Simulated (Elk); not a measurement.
# BaCoSO: spin-resolved bands and density of states

Aim: the bands and densities of states of BaCoSO in the lowest state of several starts.

Main program and level: Elk 11.2.3 (patched build); PBE with U = 3.50 eV on Co d; all-electron APW+lo, Dirac cores, scalar-relativistic bands.

### Step 1. The starting structure

The structure is orthorhombic, space group Cmcm (No. 63). Conventional cell: a = 4.035 Å, b = 12.914 Å, c = 6.180 Å, α = 90.00°, β = 90.00°, γ = 90.00°. Nearest to Ba lie 4 O at 2.93 Å and 5 S at 3.24 to 3.93 Å and 7 Co at 3.36 to 3.77 Å. Nearest to Co lie 2 O at 1.97 Å and 2 S at 2.37 Å. S has 2 Co at 2.37 Å and 5 Ba at 3.24 to 3.93 Å nearest. Nearest to O lie 2 Co at 1.97 Å and 4 Ba at 2.93 Å. Farther neighbours and most contacts between anions are not listed.

The cell comes from a database of computed structures and need not be the stable phase.

### Step 2. Ground-state run

Bands and densities of states are read from a converged potential, so the magnetic state comes first.

This is the lowest of the starts that converged (antiferro +-).

Moments are seeded by fields in the spheres (the last three columns under atoms), set against the wanted direction and reduced each loop.

elk.in reads:

```
tasks
  0

xctype
  20

rgkmax
  7.0

nempty
  8

swidth
  0.001837

reducebf
  0.6

epsengy
  1e-05

maxscl
  100

lmaxi
  3

spinpol
  .true.

sppath
  './'

avec
  3.81291929892 -12.20176694492 0.00000000000
  3.81291929892 12.20176694492 0.00000000000
  0.00000000000 0.00000000000 11.67764573507

atoms
  4
  'Ba.in'
  2
  0.6136220000 0.3863780000 0.2500000000   0.000000 0.000000 0.000000
  0.3863780000 0.6136220000 0.7500000000   0.000000 0.000000 0.000000
  'Co.in'
  2
  0.9056390000 0.0943610000 0.2500000000   0.000000 0.000000 -0.300000
  0.0943610000 0.9056390000 0.7500000000   0.000000 0.000000 0.300000
  'S.in'
  2
  0.3095670000 0.6904330000 0.2500000000   0.000000 0.000000 0.000000
  0.6904330000 0.3095670000 0.7500000000   0.000000 0.000000 0.000000
  'O.in'
  2
  0.0000000000 0.0000000000 0.5000000000   0.000000 0.000000 0.000000
  0.0000000000 0.0000000000 0.0000000000   0.000000 0.000000 0.000000

ngridk
  6 6 4

dft+u
  1 1
  2 2 0.128623 0.000000
```

Started as:

```bash
> OMP_NUM_THREADS=8 elk
```

Numbers of over 12 decimals in the logs are rounded to 6 here.

The log of the run:

```text
Warning(init1): few empty states an atom for a second variation :    8.000000000
 they are its basis, with spin, DFT+U, afieldc (12 by default), in Hartree-Fock and RDMFT; 30 and more for pressures
Warning(gndstate): core states of species 2 leak from the muffin-tin :   0.2178494531E-02
Warning(gndstate): forces or DFT+U at lmaxo under 8 : 6
  [figures from our tests cut]: type lmaxo 8 and lmaxapw 10

--- INFO.OUT ---
┌─────────────────────────┐
│ Elk code version 11.2.3 │
└─────────────────────────┘

All units are atomic (Hartree, Bohr, etc.)

┌─────────────────────────────────────────────────┐
│ Ground-state run starting from atomic densities │
└─────────────────────────────────────────────────┘

Lattice vectors :
   3.812919299      -12.20176694       0.000000000
   3.812919299       12.20176694       0.000000000
   0.000000000       0.000000000       11.67764574

Species : 1 (Ba)
 parameters loaded from : Ba.in
 name : barium
 nuclear charge    :   -56.00000000
 electronic charge :    56.00000000
 atomic mass :    250331.8071
 muffin-tin radius :    2.800000000
 number of radial points in muffin-tin :   1393
 inner part over the whole radius :   0.9950032293E-02
 number on inner part of muffin-tin    :    996
 approximate nuclear radius :   0.9171481901E-04
 number of mesh points to nuclear radius :    504
 atomic positions (lattice), magnetic fields (Cartesian) :
  1 :   0.11362200  0.38637800  0.25000000    0.00000000  0.00000000  0.00000000
  2 :  -0.11362200 -0.38637800 -0.25000000    0.00000000  0.00000000  0.00000000

Species : 2 (Co)
 parameters loaded from : Co.in
 name : cobalt
 nuclear charge    :   -27.00000000
 electronic charge :    27.00000000
 atomic mass :    107428.6517
 muffin-tin radius :    2.096158236
 number of radial points in muffin-tin :    993
 inner part over the whole radius :   0.9927323914E-02
 number on inner part of muffin-tin    :    698
 approximate nuclear radius :   0.7243775530E-04
 number of mesh points to nuclear radius :    336
 atomic positions (lattice), magnetic fields (Cartesian) :
  1 :   0.40563900  0.09436100  0.25000000    0.00000000  0.00000000 -0.30000000
  2 :  -0.40563900 -0.09436100 -0.25000000    0.00000000  0.00000000  0.30000000

Species : 3 (S)
 parameters loaded from : S.in
 name : sulphur
 nuclear charge    :   -16.00000000
 electronic charge :    16.00000000
 atomic mass :    58450.91931
 muffin-tin radius :    2.200000000
 number of radial points in muffin-tin :    793
 inner part over the whole radius :   0.9890556315E-02
 number on inner part of muffin-tin    :    554
 approximate nuclear radius :   0.6195814986E-04
 number of mesh points to nuclear radius :    251
 atomic positions (lattice), magnetic fields (Cartesian) :
  1 :  -0.19043300 -0.30956700  0.25000000    0.00000000  0.00000000  0.00000000
  2 :   0.19043300  0.30956700 -0.25000000    0.00000000  0.00000000  0.00000000

Species : 4 (O)
 parameters loaded from : O.in
 name : oxygen
 nuclear charge    :   -8.000000000
 electronic charge :    8.000000000
 atomic mass :    29165.12205
 muffin-tin radius :    1.572118677
 number of radial points in muffin-tin :    593
 inner part over the whole radius :   0.9888259888E-02
 number on inner part of muffin-tin    :    406
 approximate nuclear radius :   0.5115538663E-04
 number of mesh points to nuclear radius :    174
 atomic positions (lattice), magnetic fields (Cartesian) :
  1 :   0.50000000  0.00000000  0.50000000    0.00000000  0.00000000  0.00000000
  2 :   0.50000000  0.00000000  0.00000000    0.00000000  0.00000000  0.00000000

Total number of atoms per unit cell :    8
Total muffin-tin volume :    382.8206370
 ratio of muffin-tin to unit cell volume :   0.3523138456

Spin treatment :
 spin-polarised
 global magnetic field (Cartesian) :    0.000000000       0.000000000       0.000000000
 collinear magnetisation in z-direction

Number of Bravais lattice symmetries :    8
Number of crystal symmetries         :    8
Crystal has inversion symmetry
Real symmetric eigensolver will be used

k-point grid :      6     6     4
k-point offset :    0.000000000       0.000000000       0.000000000
k-point set is reduced with full crystal symmetry group
Total number of k-points :       39

Muffin-tin radius times maximum |G+k| :    7.000000000
 using average radius
Maximum |G+k| for APW functions       :    3.230169073
Maximum (1/2)|G+k|²                   :    5.216996120
Maximum |G| for potential and density :    12.00000000
Constant for pseudocharge density :    8
 order of it for each species :   15  15  15  15
 order of it for pair densities of each species (exact exchange by exxq0 0: 15) :   15   9  10   4
Radial integration step length :    1

G-vector grid sizes :     49    49    45
Number of G-vectors :    31721

Maximum angular momentum used for
 APW functions            :    8
 outer part of muffin-tin :    6
 inner part of muffin-tin :    3

Number of empty states         :     64
Total number of valence states :    224
Total number of core states    :    120

Third-order local-orbitals added for an l without core states : T
Total number of local-orbitals :    106

Exchange-correlation functional :     20     0     0
 Perdew-Burke-Ernzerhof, Phys. Rev. Lett. 77, 3865 (1996)
 gradient requirement :    1
 generalised gradient approximation (GGA)

DFT+U calculation
 fully localised limit (FLL)
 see Phys. Rev. B 52, R5467 (1995)
 species : 2 (Co), l = 2, U =   0.12862300, J =   0.00000000

Smearing type :    3
 Fermi-Dirac
Smearing width :   0.1837000000E-02
Effective electronic temperature (K) :    580.0787206

Mixing type :    3
 Broyden mixing, J. Phys. A: Math. Gen. 17, L317 (1984)

Kohn-Sham potential initialised from atomic data

┌──────────────────────────────┐
│ Self-consistent loop started │
└──────────────────────────────┘

┌─────────────────┐
│ Loop number : 1 │
└─────────────────┘

Energies :
 Fermi                       :     0.93803361591946E-01
 sum of occupied eigenvalues :     -12176.001525000
 electron kinetic            :      21157.423112740
 core electron kinetic       :      20297.990469571
 Coulomb                     :     -40589.234846504
 Coulomb potential           :     -32546.406089825
 nuclear-nuclear             :     -1974.6926597214
 electron-nuclear            :     -44718.321524871
 Hartree                     :      6103.7793380884
 Madelung                    :     -24316.031801591
 xc potential                :     -786.74957326736
 xc effective B-field        :    -0.251663
 external B-field            :      0.000000
 exchange                    :     -574.67882541665
 correlation                 :     -10.413811559828
 DFT+U                       :     0.686108
 electron entropic           :    -0.20465106726541E-02
 total energy                :     -20016.220309202
 (external B-field energy excluded from total)

Density of states at Fermi energy :    186.9559996
 (states/Hartree/unit cell)

Estimated indirect band gap :   0.1212909034E-02
 from k-point 23 to k-point 5
Estimated direct band gap   :   0.1605765843E-02
 at k-point 23

Charges :
 core                        :    120.0000000
 valence                     :    94.00000000
 interstitial                :    12.44930487
 muffin-tins (core leakage)
  species : 1 (Ba)
   atom 1                    :    53.53311859     (  0.5120093967E-05)
   atom 2                    :    53.53311859     (  0.5120093967E-05)
  species : 2 (Co)
   atom 1                    :    25.22074064     (  0.2195562861E-02)
   atom 2                    :    25.22074064     (  0.2195562861E-02)
  species : 3 (S)
   atom 1                    :    14.52871007     (  0.6968914508E-04)
   atom 2                    :    14.52871007     (  0.6968914508E-04)
  species : 4 (O)
   atom 1                    :    7.492778275     ( -0.1179388693E-06)
   atom 2                    :    7.492778275     ( -0.1179388693E-06)
 total in muffin-tins        :    201.5506951
 total calculated charge     :    213.9946057
 total charge                :    214.0000000
 error                       :   0.5394273930E-02

Moments :
 interstitial                :  -0.3492733501E-16
 muffin-tins
  species : 1 (Ba)
   atom 1                    :   0.1709200531E-02
   atom 2                    :  -0.1709200531E-02
  species : 2 (Co)
   atom 1                    :    2.362986258
   atom 2                    :   -2.362986258
  species : 3 (S)
   atom 1                    :   0.1451839659
   atom 2                    :  -0.1451839659
  species : 4 (O)
   atom 1                    :  -0.1256657465E-21
   atom 2                    :  -0.1256657465E-21
 total in muffin-tins        :  -0.2513314931E-21
 total moment                :  -0.3492758634E-16

[... earlier loops left out ...]

┌──────────────────┐
│ Loop number : 29 │
└──────────────────┘

Energies :
 Fermi                       :     0.240645
 sum of occupied eigenvalues :     -12148.828510866
 electron kinetic            :      21156.141528672
 core electron kinetic       :      20296.872332204
 Coulomb                     :     -40586.922917219
 Coulomb potential           :     -32543.332316215
 nuclear-nuclear             :     -1974.6926597214
 electron-nuclear            :     -44716.236275223
 Hartree                     :      6104.0060177255
 Madelung                    :     -24315.256759112
 xc potential                :     -761.29589545101
 xc effective B-field        :    -0.341828
 external B-field            :      0.000000
 exchange                    :     -574.24552110051
 correlation                 :     -10.415991733122
 DFT+U                       :     0.765448
 electron entropic           :    -0.21323166864356E-10
 total energy                :     -20014.677453662
 (external B-field energy excluded from total)

Density of states at Fermi energy :   0.2808602065E-06
 (states/Hartree/unit cell)

Estimated indirect band gap :   0.7624191841E-01
 from k-point 4 to k-point 36
Estimated direct band gap   :   0.7721315771E-01
 at k-point 4

Charges :
 core                        :    120.0000000
 valence                     :    94.00000000
 interstitial                :    12.97260705
 muffin-tins (core leakage)
  species : 1 (Ba)
   atom 1                    :    53.67945064     (  0.5046360187E-05)
   atom 2                    :    53.67945064     (  0.5046360187E-05)
  species : 2 (Co)
   atom 1                    :    25.26344347     (  0.2178494531E-02)
   atom 2                    :    25.26344347     (  0.2178494531E-02)
  species : 3 (S)
   atom 1                    :    14.57799675     (  0.7036443905E-04)
   atom 2                    :    14.57799675     (  0.7036443905E-04)
  species : 4 (O)
   atom 1                    :    6.992805617     ( -0.1146937287E-06)
   atom 2                    :    6.992805617     ( -0.1146937287E-06)
 total in muffin-tins        :    201.0273929
 total calculated charge     :    213.9946624
 total charge                :    214.0000000
 error                       :   0.5337597904E-02

Moments :
 interstitial                :  -0.5175498530E-18
 muffin-tins
  species : 1 (Ba)
   atom 1                    :   0.4107554645E-02
   atom 2                    :  -0.4107554645E-02
  species : 2 (Co)
   atom 1                    :    2.485561809
   atom 2                    :   -2.485561809
  species : 3 (S)
   atom 1                    :   0.5475156184E-01
   atom 2                    :  -0.5475156184E-01
  species : 4 (O)
   atom 1                    :  -0.2503562846E-21
   atom 2                    :  -0.2503562846E-21
 total in muffin-tins        :  -0.5007125693E-21
 total moment                :  -0.5180505656E-18

┌──────────────────────────────┐
│ Self-consistent loop stopped │
└──────────────────────────────┘

Warning : core states of species 2 leak from the muffin-tin :   0.2178494531E-02

Warning : forces or DFT+U at lmaxo under 8 : 6

Wrote STATE.OUT
```

Elapsed: 12 min, on 8 threads of Arm Neoverse V2, shared host; peak memory 1.4 GiB; 76 min of CPU time.

Spin moment in the muffin-tin sphere by atom:

| atom | spin moment in the muffin-tin sphere (μB) |
| --- | --- |
| Ba1 | 0.00 |
| Ba2 | 0.00 |
| Co3 | 2.49 |
| Co4 | -2.49 |
| S5 | 0.05 |
| S6 | -0.05 |
| O7 | 0.00 |
| O8 | 0.00 |

Numbers from this step:

| Property | Result |
| --- | --- |
| density of states at the Fermi level | 1.03e-8 states/eV/cell |
| moment between the spheres | 0 μB |
| magnetization | 0 μB |
| final state | antiferromagnetic |

### Step 3. Levels along a path and on the mesh

The potential is kept. Point names follow a standard table for this cell's lattice and can differ from other conventions. The density of states is interpolated from the levels on the mesh (so its value at the Fermi level can differ from the smeared one of the ground-state run), and the bands are solved anew along a path of special points.

elk.in, as its differences from that of step 2:

```diff
@@ -1,3 +1,5 @@
 tasks
-  0
+  10
+  20
+  15
 
@@ -46,4 +48,4 @@
   2
-  0.9056390000 0.0943610000 0.2500000000   0.000000 0.000000 -0.300000
-  0.0943610000 0.9056390000 0.7500000000   0.000000 0.000000 0.300000
+  0.9056390000 0.0943610000 0.2500000000   0.000000 0.000000 -0.000300
+  0.0943610000 0.9056390000 0.7500000000   0.000000 0.000000 0.000300
   'S.in'
@@ -63 +65,15 @@
   2 2 0.128623 0.000000
+
+wplot
+  300 60 1
+  -0.35000 0.25000
+
+plot1d
+  7 84
+  0.00000000 0.00000000 0.00000000
+  -0.50000000 0.50000000 0.00000000
+  -0.27441236 0.72558764 0.00000000
+  0.27441236 0.27441236 0.00000000
+  0.00000000 0.00000000 0.00000000
+  0.00000000 0.00000000 0.50000000
+  0.27441236 0.27441236 0.50000000
```

Started as:

```bash
> OMP_NUM_THREADS=8 elk
```

The log of the run:

```text
┌─────────────────────────────────┐
│ Elk code version 11.2.3 started │
└─────────────────────────────────┘

Info(readinput): the functional depends on the density's gradient
 muffin-tin radial points multiplied by    2.00000
 (not where nrmtscf is given)

┌───────────────────┐
│ Current task : 10 │
└───────────────────┘
Info(checkmt): changed muffin-tin radius of species 2 (Co) from   2.4000 to   2.0962
Info(checkmt): changed muffin-tin radius of species 4 (O) from   1.8000 to   1.5721

Info(findsymcrys): atomic basis shift (lattice) :
  0.5000000000       0.000000000       0.000000000
See GEOMETRY.OUT for new atomic positions

Info(writedos):
 Total density of states written to TDOS.OUT

 Partial density of states written to PDOS_Sss_Aaaaa.OUT
 for all species and atoms

 Spin-quantisation axis :    0.000000000       0.000000000       1.000000000

 Eigenvalues of a random matrix symmetrised with the site
 symmetries in the Yₗₘ basis written to ELMIREP.OUT for all
 species and atoms. Degenerate eigenvalues correspond to
 irreducible representations of each site symmetry group

 Interstitial density of states written to IDOS.OUT

 Fermi energy is at zero in plots

 DOS units are states/Hartree/unit cell

┌───────────────────┐
│ Current task : 20 │
└───────────────────┘

Info(bandstr):
 Band structure plot written to BAND.OUT

 Fermi energy is at zero in plot

 Vertex location lines written to BANDLINES.OUT

┌───────────────────┐
│ Current task : 15 │
└───────────────────┘

Warning(init1): few empty states an atom for a second variation :    8.000000000
 they are its basis, with spin, DFT+U, afieldc (12 by default), in Hartree-Fock and RDMFT; 30 and more for pressures

Info(writelsj):
 muffin-tin L, S and J expectation values written to LSJ.OUT

┌──────────────────┐
│ Elk code stopped │
└──────────────────┘
```

The job ended after 1.7 min (8 threads; peak memory 2.2 GiB; 8.7 min of CPU time).

The electronic bands at the labelled points (eV, zero at the Fermi level; # counts the bands kept):

| point | up #18 | up #19 | up #20 | up #21 | down #18 | down #19 | down #20 | down #21 |
| --- | --- | --- | --- | --- | --- | --- | --- | --- |
| Γ | -1.42 | -1.38 | 1.77 | 1.99 | -1.42 | -1.38 | 1.77 | 1.99 |
| 0.45 of the way | -1.43 | -1.37 | 1.51 | 2.02 | -1.43 | -1.37 | 1.51 | 2.02 |
| Y | -1.36 | -1.34 | 1.23 | 2.08 | -1.36 | -1.34 | 1.23 | 2.08 |
| 0.47 of the way | -1.52 | -1.13 | 1.31 | 1.66 | -1.52 | -1.13 | 1.31 | 1.66 |
| C0 | -1.70 | -1.01 | 1.08 | 1.31 | -1.70 | -1.01 | 1.08 | 1.31 |
| 0.45 of the way | -1.66 | -1.01 | 1.09 | 1.29 | -1.66 | -1.01 | 1.09 | 1.29 |
| Σ0 | -1.70 | -1.01 | 1.08 | 1.31 | -1.70 | -1.01 | 1.08 | 1.31 |
| halfway | -1.48 | -1.19 | 1.33 | 1.58 | -1.48 | -1.19 | 1.33 | 1.58 |
| Γ | -1.42 | -1.38 | 1.77 | 1.99 | -1.42 | -1.38 | 1.77 | 1.99 |
| 0.45 of the way | -1.48 | -1.19 | 1.78 | 1.80 | -1.48 | -1.19 | 1.78 | 1.80 |
| Z | -1.48 | -1.05 | 1.69 | 1.76 | -1.48 | -1.05 | 1.69 | 1.76 |
| 0.47 of the way | -1.56 | -1.50 | 1.50 | 1.63 | -1.56 | -1.50 | 1.50 | 1.63 |
| A0 | -1.81 | -1.21 | 1.05 | 1.15 | -1.81 | -1.21 | 1.05 | 1.15 |

The density of states has structure finer than the step of the table below, so its rows give means over 0.5 eV, whole bins alone (the curve runs from -9.52 to 6.75 eV). Peaks (eV: height): up -5.77: 6.93, -4.57: 6.16, -3.32: 7.19, -2.01: 5.94; down -5.77: 6.92, -4.57: 6.16, -3.32: 7.19, -2.01: 5.94; Ba1 p up -4.79: 0.0443, -3.37: 0.05, -3.05: 0.0361, -2.72: 0.045; Ba1 p down -4.63: 0.043, -3.70: 0.0456, -3.32: 0.0667, -1.69: 0.0433; Co3 d up -5.77: 4.01, -5.06: 2.17, -4.79: 2.46, -4.57: 3.14.

Density of states against energy, zero at the Fermi level; means over each step; 7 of 10 lines; values in states/eV/cell:

| energy (eV) | up | down | Ba1 p up | Ba1 p down | Co3 d up | Co3 d down | S5 p up |
| --- | --- | --- | --- | --- | --- | --- | --- |
| -7.0 | 0 | 0 | 0 | 0 | 0 | 0 | 0 |
| -6.5 | 0.286 | 0.287 | 9.1e-5 | 7.7e-4 | 0.123 | 0.00243 | 7.0e-4 |
| -6.0 | 3.80 | 3.80 | 0.00298 | 0.00608 | 1.82 | 0.0561 | 0.0608 |
| -5.5 | 1.92 | 1.92 | 0.00988 | 0.00109 | 1.03 | 0.0154 | 0.229 |
| -5.0 | 3.23 | 3.23 | 0.0262 | 0.0129 | 1.55 | 0.0596 | 0.174 |
| -4.5 | 3.43 | 3.43 | 0.0198 | 0.0257 | 1.50 | 0.104 | 0.164 |
| -4.0 | 3.24 | 3.24 | 0.0245 | 0.0288 | 0.346 | 0.495 | 0.170 |
| -3.5 | 4.82 | 4.82 | 0.0346 | 0.0409 | 0.603 | 0.714 | 0.246 |
| -3.0 | 4.18 | 4.18 | 0.0290 | 0.0313 | 0.592 | 0.470 | 0.245 |
| -2.5 | 3.34 | 3.34 | 0.0178 | 0.0146 | 0.469 | 0.243 | 0.177 |
| -2.0 | 4.38 | 4.38 | 0.0204 | 0.0145 | 0.648 | 0.496 | 0.870 |
| -1.5 | 4.42 | 4.42 | 0.0159 | 0.0228 | 0.445 | 1.31 | 0.613 |
| -1.0 | 0.949 | 0.949 | 0.00730 | 0.00334 | 0.0574 | 0.336 | 0.0914 |
| -0.5 | 0 | 0 | 0 | 0 | 0 | 0 | 0 |
| 0.0 | 0 | 0 | 0 | 0 | 0 | 0 | 0 |
| 0.5 | 0 | 0 | 0 | 0 | 0 | 0 | 0 |
| 1.0 | 0.940 | 0.939 | 6.1e-4 | 0.00228 | 0.00658 | 0.607 | 0.00635 |
| 1.5 | 3.82 | 3.82 | 0.00212 | 0.00611 | 0.0237 | 2.43 | 0.0350 |
| 2.0 | 1.24 | 1.24 | 4.7e-4 | 0.00128 | 0.00735 | 0.849 | 0.00739 |
| 2.5 | 0.355 | 0.355 | 8.9e-4 | 4.7e-4 | 0.00598 | 0.0692 | 0.00590 |
| 3.0 | 1.69 | 1.69 | 0.00540 | 0.00379 | 0.0215 | 0.142 | 0.0267 |
| 3.5 | 3.22 | 3.22 | 0.0147 | 0.0119 | 0.0252 | 0.154 | 0.0537 |
| 4.0 | 3.80 | 3.80 | 0.0189 | 0.0179 | 0.0302 | 0.178 | 0.0767 |
| 4.5 | 2.73 | 2.73 | 0.0128 | 0.0162 | 0.0169 | 0.113 | 0.0522 |
| 5.0 | 3.68 | 3.68 | 0.0129 | 0.0111 | 0.0257 | 0.102 | 0.0730 |
| 5.5 | 3.48 | 3.48 | 0.0118 | 0.0118 | 0.0183 | 0.0694 | 0.0910 |
| 6.0 | 2.97 | 2.97 | 0.0122 | 0.0110 | 0.0166 | 0.0430 | 0.101 |

### Step 4. Results

| Property | Result |
| --- | --- |
| state | antiferromagnetic |
| largest moment | 2.49 μB |

In words: Right at the Fermi level (the table gives means over its steps) the density of states is 0 states/eV a cell for spin up and 0 for spin down: a gap in both channels. Within the window shown, the centres of the Co3 d states of the two spins lie 4.1 eV apart, a rough measure of the splitting of the spins, to which the U adds. The state is the lowest of the starts that converged. These are Kohn–Sham levels without spin–orbit coupling. With a GGA and lmaxo under 10 this build's totals carry angular errors that reach some ten meV an atom in oxides, so smaller differences are in doubt. Under a U a part-filled d shell can order its orbitals; no such lower state was searched for, and the cell's symmetry can forbid it.

[Logs and program files are shortened in this print: banners, set-up blocks, solver, clock and traceback lines can be left out without a mark of their own.]

[Logs are printed without paths, hosts, clocks, repeated set-up lines and the standing remarks that a program may print on its own settings, such as how far it seeks lower states.]

[Hosts, paths, dates, database ids (printed as entryN), source tags and the programs' standing remarks are cut or masked in the printed files.]

[Where a cell is said to come from a database of computed structures, the database is the Materials Project.]
